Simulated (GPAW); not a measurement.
# C K-edge XANES of C on a Si site in ScSi2, part 3 of 3

Aim: near-edge spectra at the defect, next to it and farther off in C on a Si site in ScSi2.

GPAW 26.7.0; X-ray absorption from dipole matrix elements to empty bands, plane-wave PAW PBE.

So far. Step 5 (Spectrum with XCH, C atom 7): Main maxima below 24 eV (height): 1.7 eV (2.00), 4.1 eV (1.43), 7.0 eV (0.87), 11.5 eV (1.24), 16.5 eV (0.81) and 21.9 eV (0.95). A K edge sees empty p states on the absorber. Step 5 (Spectrum with XCH, C atom 7): The total-energy difference is 289.66 eV. One term is added: -6.71 eV, since the hole is spin-paired here and a spin-polarised one costs that much less in the free atom (computed apart). The photon energy is then 282.95 eV.

## Step 7: Spectrum with XCH, Si atom 14

The holes are 6.3 Å apart. The excited electron is kept in the cell, where it fills the lowest empty states and screens the hole. After the field has converged, empty bands are computed with the density fixed and the dipole matrix elements are summed.

The absorber has 1 C at 1.86 Å and 2 Si at 2.25 Å (distorted trigonal planar; 1.9 Å from the defect atom).

Contents of xas.py:

```python
import numpy as np
from ase import Atoms
from ase.parallel import parprint, paropen
from gpaw import GPAW, PW, FermiDirac, Mixer, MixerDif, setup_paths
from gpaw.test import gen
setup_paths.insert(0, '.')
gen('Si', name='fch1s', xcname='PBE', corehole=(1, 0, 1), write_xml=True)
from gpaw.mpi import world
world.barrier()

atoms = Atoms('Sc6CSi11',
    cell=[[-5.49, 3.16965298, 0],
     [-5.49, -3.16965298, 0],
     [0, 0, 7.74]],
    scaled_positions=[[0.9999994, 0.0103195, 0.9956877],
     [0.343654, 0.3230124, 0.9956876],
     [0.9999994, 0.0103195, 0.5043123],
     [0.6563473, 0.6666667, 0.9956881],
     [0.343654, 0.3230124, 0.5043124],
     [0.6563473, 0.6666667, 0.5043119],
     [0.9999983, 0.6666686, 0.25],
     [0.3333336, 0.0000002, 0.25],
     [0.0000003, 0.6666663, 0.75],
     [0.666667, 0.3333325, 0.25],
     [0.3333329, 0.9999999, 0.75],
     [0.6666667, 0.3333337, 0.75],
     [0.2933958, 0.666667, 0.25],
     [0.706604, 0.9600628, 0.25],
     [0.3336754, 0.6666664, 0.75],
     [0.9999994, 0.3732713, 0.25],
     [0.6663252, 0.0003416, 0.75],
     [0, 0.3329915, 0.75]],
    pbc=True)
atoms.calc = calc = GPAW(legacy_gpaw=True, mode=PW(400, force_complex_dtype=True), xc='PBE', setups={13: 'fch1s'},
    kpts={'size': (3, 3, 2), 'gamma': True}, occupations=FermiDirac(0.1),
    charge=-1, mixer=Mixer(0.1, 5, 50), maxiter=150,
    convergence={'density': 0.0001, 'eigenstates': 1e-6}, txt='scf.txt')
energy = atoms.get_potential_energy() + calc.get_reference_energy()
ef = calc.get_fermi_level()
out = dict(energy=energy, fermi=ef, forces=atoms.get_forces().tolist())
parprint(f'all-electron energy {energy:.4f} eV, Fermi level {ef:.4f} eV')
ev = np.array([[calc.get_eigenvalues(k, s) for k in range(len(calc.get_ibz_k_points()))] for s in range(calc.get_number_of_spins())])
out['homo'], out['lumo'], out['counts'] = ev[ev < ef].max(), ev[ev > ef].min(), sorted(set((ev < ef).sum((0, 2)).tolist()))
out['filled'] = (ev[:, 0] < ef).sum(1).tolist()

from ase.units import Ha
from gpaw.xas import dipole_matrix_elements
nb = int(calc.get_number_of_electrons() / 2) + 157
top, nb = nb, nb + 8 + nb // 12
nscf = calc.fixed_density(kpts={'size': (4, 4, 3), 'gamma': True}, nbands=nb,
    convergence={'bands': top, 'eigenstates': 5e-3}, maxiter=60, txt='nscf.txt')
cell = atoms.cell.array
ops = [cell.T @ U.T @ np.linalg.inv(cell.T) for U in nscf.wfs.kd.symmetry.op_scc]
E = np.arange(-6, 28, 0.1)
fwhm = np.interp(E, [4, 25], [0.9, 3.5])
Y, X, zero, highest = 0, 0, 1e9, 1e9
for spin in range(nscf.get_number_of_spins()):
    wfs = nscf.wfs
    mine = wfs.bd.get_slice()  # this rank's bands
    A = dipole_matrix_elements(wfs.setups[13])
    eps = np.zeros((wfs.kd.nibzkpts, nb))
    d = np.zeros((3, A.shape[1], wfs.kd.nibzkpts, nb), complex)
    for kpt in wfs.kpt_u:
        if kpt.s == spin and 13 in kpt.P_ani:
            eps[kpt.k, mine] = kpt.eps_n * Ha
            d[:, :, kpt.k, mine] = (kpt.weight * wfs.nspins / 2) ** 0.5 * np.inner(A, kpt.P_ani[13])
    world.sum(eps)
    world.sum(d)
    T = np.einsum('amkn,bmkn->abkn', d, d.conj()).real
    T = sum(np.einsum('ai,ijkn,bj->abkn', R, T, R) for R in ops) / len(ops)
    empty = eps > ef
    zero, highest = min(zero, eps[empty].min()), min(highest, eps[:, top - 1].min())
    lines = [(eps, T, empty)] if spin == 0 else lines + [(eps, T, empty)]
for eps, T, empty in lines:
    f = np.einsum('aakn->akn', T).reshape(3, -1)
    x = eps.ravel() - zero
    w = np.interp(x, E, fwhm) / 2.35482
    g = np.exp(-0.5 * ((E[:, None] - x) / w) ** 2) / (w * (2 * np.pi) ** 0.5)
    Y = Y + (f * empty.ravel()) @ g.T
    X = X + (f * ~empty.ravel()) @ g.T
out.update(E=E.round(2).tolist(), xas=Y.tolist(), xes=X.tolist(), zero=zero, valid=highest - zero, nk=len(eps), nb=nb)
for i in range(0, len(E), 10):
    parprint(f'{E[i]:7.2f}', *(f'{v:10.3e}' for v in Y[:, i]))
import json
with paropen('out.json', 'w') as f:
    json.dump(out, f)
```

Started as:

```bash
OMP_NUM_THREADS=1 mpirun -n 4 gpaw python xas.py
```

Numbers of over 12 decimals in the logs are rounded to 6 here.

The program printed:

```text
Input parameters:
  charge: -1
  convergence: {density: 0.0001,
                eigenstates: 1e-06}
  kpts: {gamma: True,
         size: (3, 3, 2)}
  maxiter: 150
  mixer: {backend: pulay,
          beta: 0.1,
          method: separate,
          nmaxold: 5,
          weight: 50}
  mode: {ecut: 400.0,
         force_complex_dtype: True,
         name: pw}
  occupations: {fixmagmom: False,
[...]
*p    :     0.471994
*d    :     0.000000
--------------------------------

Diagonalizing with gridspacing h=0.050

state   all-electron     PAW
-------------------------------
3s:      -0.832019    -0.832268
3p:      -0.528006    -0.528057
*d:                   -0.145245
*f:                   -0.019937
-------------------------------
all-electron energy -210758.4937 eV, Fermi level 9.4364 eV
[...]
26.00  5.306e-06  3.688e-06  5.515e-06
  27.00  5.289e-06  3.624e-06  5.677e-06
[key lines of the parts left out:]
Converged after 25 iterations.
Dipole moment: (-2.946861, -1.618974, 3.682504) |e|*Ang
Free energy:   -109.279419
Fermi level: 9.43638
```

Wall time 3.6 min (4 MPI ranks of AMD EPYC 7R43, shared host); peak memory 0.53 GiB.

The Si K spectrum, Si atom 14, excited-electron core hole (neutral cell) (energy from the lowest empty level; intensity scaled to a mean of 1 over the first 20 eV):

```
E (eV)  isotropic  ε ∥ x  ε ∥ y  ε ∥ z
  -2.0       0.00   0.00   0.00   0.00
  -1.5       0.00   0.00   0.00   0.00
  -1.0       0.01   0.01   0.00   0.01
  -0.5       0.11   0.13   0.06   0.14
   0.0       0.45   0.61   0.27   0.49
   0.5       0.73   1.10   0.58   0.52
   1.0       0.84   1.24   0.76   0.51
   1.5       0.89   1.12   0.77   0.79
   2.0       0.92   1.06   0.80   0.91
   2.5       0.97   1.09   0.89   0.92
   3.0       1.13   1.15   0.92   1.30
   3.5       1.27   1.17   0.82   1.82
   4.0       1.34   1.33   0.78   1.91
   4.5       1.32   1.36   0.75   1.85
   5.0       1.23   1.34   0.88   1.47
   5.5       1.23   1.41   1.07   1.22
   6.0       1.17   1.12   1.25   1.13
   6.5       1.13   0.75   1.53   1.11
   7.0       1.20   0.67   1.70   1.23
   7.5       1.23   0.76   1.70   1.22
   8.0       1.15   0.83   1.59   1.01
   8.5       1.01   0.86   1.40   0.79
   9.0       0.92   0.95   1.17   0.65
   9.5       0.94   1.10   1.04   0.69
  10.0       1.08   1.27   1.13   0.83
  10.5       1.26   1.43   1.41   0.94
  11.0       1.35   1.46   1.63   0.97
  11.5       1.30   1.35   1.62   0.94
  12.0       1.16   1.19   1.42   0.87
  12.5       1.01   1.04   1.20   0.78
  13.0       0.87   0.87   1.04   0.71
  13.5       0.77   0.68   0.94   0.67
  14.0       0.71   0.55   0.91   0.68
  14.5       0.73   0.51   0.95   0.72
  15.0       0.79   0.55   1.08   0.76
  15.5       0.87   0.63   1.22   0.77
  16.0       0.92   0.70   1.31   0.75
  16.5       0.92   0.75   1.30   0.71
  17.0       0.88   0.78   1.20   0.66
  17.5       0.83   0.81   1.06   0.62
  18.0       0.80   0.84   0.95   0.61
  18.5       0.78   0.87   0.87   0.61
  19.0       0.79   0.89   0.84   0.64
  19.5       0.82   0.91   0.85   0.68
  20.0       0.85   0.93   0.88   0.73
  20.5       0.87   0.94   0.92   0.76
  21.0       0.89   0.95   0.96   0.78
  21.5       0.90   0.96   0.97   0.76
  22.0       0.90   0.98   0.97   0.74
  22.5       0.88   0.99   0.93   0.72
  23.0       0.87   1.00   0.89   0.72
  23.5       0.87   1.00   0.84   0.75
  24.0       0.87   1.00   0.80   0.81
  24.5       0.88   1.00   0.77   0.88
  25.0       0.90   1.01   0.74   0.95
  25.5       0.92   1.02   0.73   1.02
```

Main maxima below 24 eV (height): 4.2 eV (1.35), 7.4 eV (1.23), 11.1 eV (1.35), 16.2 eV (0.93) and 21.5 eV (0.90). 

The total-energy difference is 1851.48 eV. One term is added: -14.97 eV, since the hole is spin-paired here and a spin-polarised one costs that much less in the free atom (computed apart). The photon energy is then 1836.51 eV. The tabulated edge of the element is 1839 eV. The functional leaves an error of a few eV in such absolute values.

## Step 8: Spectrum with XCH, Si atom 12

The holes are 6.3 Å apart. The excited electron is kept in the cell, where it fills the lowest empty states and screens the hole. After the field has converged, empty bands are computed with the density fixed and the dipole matrix elements are summed.

The absorber has 3 Si at 2.11 Å (trigonal planar; 5.3 Å from the defect atom).

xas.py, as its differences from that of step 7:

```diff
@@ -33,3 +33,3 @@
     pbc=True)
-atoms.calc = calc = GPAW(legacy_gpaw=True, mode=PW(400, force_complex_dtype=True), xc='PBE', setups={13: 'fch1s'},
+atoms.calc = calc = GPAW(legacy_gpaw=True, mode=PW(400, force_complex_dtype=True), xc='PBE', setups={11: 'fch1s'},
     kpts={'size': (3, 3, 2), 'gamma': True}, occupations=FermiDirac(0.1),
@@ -59,3 +59,3 @@
     mine = wfs.bd.get_slice()  # this rank's bands
-    A = dipole_matrix_elements(wfs.setups[13])
+    A = dipole_matrix_elements(wfs.setups[11])
     eps = np.zeros((wfs.kd.nibzkpts, nb))
@@ -63,5 +63,5 @@
     for kpt in wfs.kpt_u:
-        if kpt.s == spin and 13 in kpt.P_ani:
+        if kpt.s == spin and 11 in kpt.P_ani:
             eps[kpt.k, mine] = kpt.eps_n * Ha
-            d[:, :, kpt.k, mine] = (kpt.weight * wfs.nspins / 2) ** 0.5 * np.inner(A, kpt.P_ani[13])
+            d[:, :, kpt.k, mine] = (kpt.weight * wfs.nspins / 2) ** 0.5 * np.inner(A, kpt.P_ani[11])
     world.sum(eps)
```

The program printed:

```text
Input parameters:
  charge: -1
  convergence: {density: 0.0001,
                eigenstates: 1e-06}
  kpts: {gamma: True,
         size: (3, 3, 2)}
  maxiter: 150
  mixer: {backend: pulay,
          beta: 0.1,
          method: separate,
          nmaxold: 5,
          weight: 50}
  mode: {ecut: 400.0,
         force_complex_dtype: True,
         name: pw}
  occupations: {fixmagmom: False,
[...]
*p    :     0.471994
*d    :     0.000000
--------------------------------

Diagonalizing with gridspacing h=0.050

state   all-electron     PAW
-------------------------------
3s:      -0.832019    -0.832268
3p:      -0.528006    -0.528057
*d:                   -0.145245
*f:                   -0.019937
-------------------------------
all-electron energy -210758.8686 eV, Fermi level 9.4795 eV
[...]
26.00  5.874e-06  5.874e-06  4.916e-06
  27.00  7.211e-06  7.211e-06  5.100e-06
[key lines of the parts left out:]
Converged after 26 iterations.
Dipole moment: (-2.077931, -1.083013, 3.786716) |e|*Ang
Free energy:   -109.672032
Fermi level: 9.47951
```

Elapsed: 3.6 min, on 4 MPI ranks; peak memory 0.53 GiB; 14 min of CPU time.

The Si K spectrum, Si atom 12, excited-electron core hole (neutral cell) (energy from the lowest empty level; intensity scaled to a mean of 1 over the first 20 eV):

```
E (eV)  isotropic  ε ∥ x  ε ∥ z
  -2.0       0.00   0.00   0.00
  -1.5       0.00   0.00   0.00
  -1.0       0.00   0.00   0.01
  -0.5       0.08   0.07   0.10
   0.0       0.35   0.34   0.37
   0.5       0.58   0.63   0.49
   1.0       0.70   0.81   0.49
   1.5       0.86   0.96   0.66
   2.0       1.02   1.19   0.70
   2.5       1.06   1.24   0.69
   3.0       0.93   0.92   0.95
   3.5       0.85   0.66   1.22
   4.0       1.13   0.80   1.79
   4.5       1.58   1.17   2.39
   5.0       1.60   1.31   2.18
   5.5       1.46   1.26   1.85
   6.0       1.30   1.21   1.48
   6.5       1.11   1.15   1.02
   7.0       1.12   1.14   1.08
   7.5       1.18   1.06   1.41
   8.0       1.04   0.86   1.41
   8.5       0.87   0.74   1.14
   9.0       0.84   0.78   0.95
   9.5       0.87   0.85   0.90
  10.0       0.86   0.86   0.88
  10.5       0.88   0.89   0.86
  11.0       1.00   1.03   0.92
  11.5       1.13   1.20   0.97
  12.0       1.14   1.27   0.89
  12.5       1.07   1.23   0.75
  13.0       1.02   1.20   0.67
  13.5       1.05   1.23   0.69
  14.0       1.12   1.29   0.78
  14.5       1.17   1.32   0.86
  15.0       1.16   1.29   0.90
  15.5       1.08   1.18   0.87
  16.0       0.97   1.06   0.80
  16.5       0.89   0.97   0.73
  17.0       0.84   0.91   0.68
  17.5       0.80   0.88   0.65
  18.0       0.78   0.84   0.65
  18.5       0.76   0.80   0.67
  19.0       0.76   0.78   0.72
  19.5       0.77   0.76   0.77
  20.0       0.78   0.76   0.83
  20.5       0.79   0.75   0.87
  21.0       0.78   0.74   0.87
  21.5       0.76   0.72   0.84
  22.0       0.74   0.72   0.80
  22.5       0.74   0.72   0.78
  23.0       0.75   0.73   0.79
  23.5       0.78   0.76   0.82
  24.0       0.83   0.81   0.88
  24.5       0.89   0.88   0.93
  25.0       0.97   0.97   0.97
  25.5       1.06   1.09   1.00
```

Main maxima below 24 eV (height): 2.3 eV (1.07), 4.7 eV (1.64), 7.4 eV (1.18), 11.8 eV (1.15), 14.7 eV (1.17) and 20.5 eV (0.79). 

The total-energy difference is 1851.11 eV. With the free-atom term of -14.97 eV for this edge, the photon energy is 1836.13 eV.

## Step 9: The sites side by side

```
atom                                                                              surroundings  onset shift (eV)  energy of the highest intensity below 16 eV
  14  1 C at 1.86 Å and 2 Si at 2.25 Å (distorted trigonal planar; 1.9 Å from the defect atom)             +0.00                                         11.1
  12                              3 Si at 2.11 Å (trigonal planar; 5.3 Å from the defect atom)             -0.38                                          4.7
```

On one energy scale, from the first site's zero:

```
E (eV)  atom 14  atom 12
  -2.0     0.00     0.00
  -1.0     0.01     0.05
   0.0     0.45     0.54
   1.0     0.84     0.81
   2.0     0.92     1.07
   3.0     1.13     0.85
   4.0     1.34     1.49
   5.0     1.23     1.49
   6.0     1.17     1.14
   7.0     1.20     1.18
   8.0     1.15     0.91
   9.0     0.92     0.86
  10.0     1.08     0.87
  11.0     1.35     1.10
  12.0     1.16     1.09
  13.0     0.87     1.04
  14.0     0.71     1.16
  15.0     0.79     1.10
  16.0     0.92     0.91
  17.0     0.88     0.81
  18.0     0.80     0.76
  19.0     0.79     0.76
  20.0     0.85     0.79
  21.0     0.89     0.77
  22.0     0.90     0.74
  23.0     0.87     0.77
  24.0     0.87     0.88
  25.0     0.90     1.04
```

## Step 10: Results

- absorber and edge: C K, atom 7 of the ground-state input (counted from 1)
- surroundings: 3 Si at 1.86 Å (trigonal planar; the defect atom itself)
- highest intensity below 16 eV: 1.7 eV above the zero, height 2.00
- photon energy of the zero, with the added terms: 282.9 eV (raw 289.7 eV; uncertain by a few eV)

What this shows: The C K edge of atom 7, with 3 Si at 1.86 Å (trigonal planar; the defect atom itself), has its highest intensity of the first 16 eV at 1.7 eV above the zero, near 285 eV in photon energy (uncertain by a few eV), 2.0 times the mean level of the first 20 eV (Gaussian full width 0.9 eV up to 4 eV, rising linearly to 3.5 eV at 25 eV). The Si K spectra of the 2 sites differ in shape by up to 18 % r.m.s. after the best shift, and their zeros spread over 0.38 eV. At the C K edge of atom 7 polarisation matters most near 2.4 eV, where the curves differ by 1.6 on this scale. In so small a cell the defects form an ordered array, and no site is far from one. The holes are only 6.3 Å apart, so the shape is probably not converged with cell size; no larger cell was run here. The mesh is coarse (0.29 Å⁻¹ between points), so small maxima may be mesh ripples.

[Banner, clock and machine lines of the logs are left out without a mark of their own.]

[Logs are printed without paths, hosts, clocks, repeated set-up lines and the standing remarks that a program may print on its own settings, such as how far it seeks lower states.]

[Hosts, paths, dates, database ids (printed as entryN), source tags and the programs' standing remarks are cut or masked in the printed files.]

[Lists of maxima count a maximum above −3 eV only where it reaches 4 % of the highest in the window and stands out from its surroundings by 2 % of it (1.5 % where it reaches 55 %); shoulders and weaker maxima are passed over, and of the rest the first, up to two pre-edge ones and the few strongest are named.]
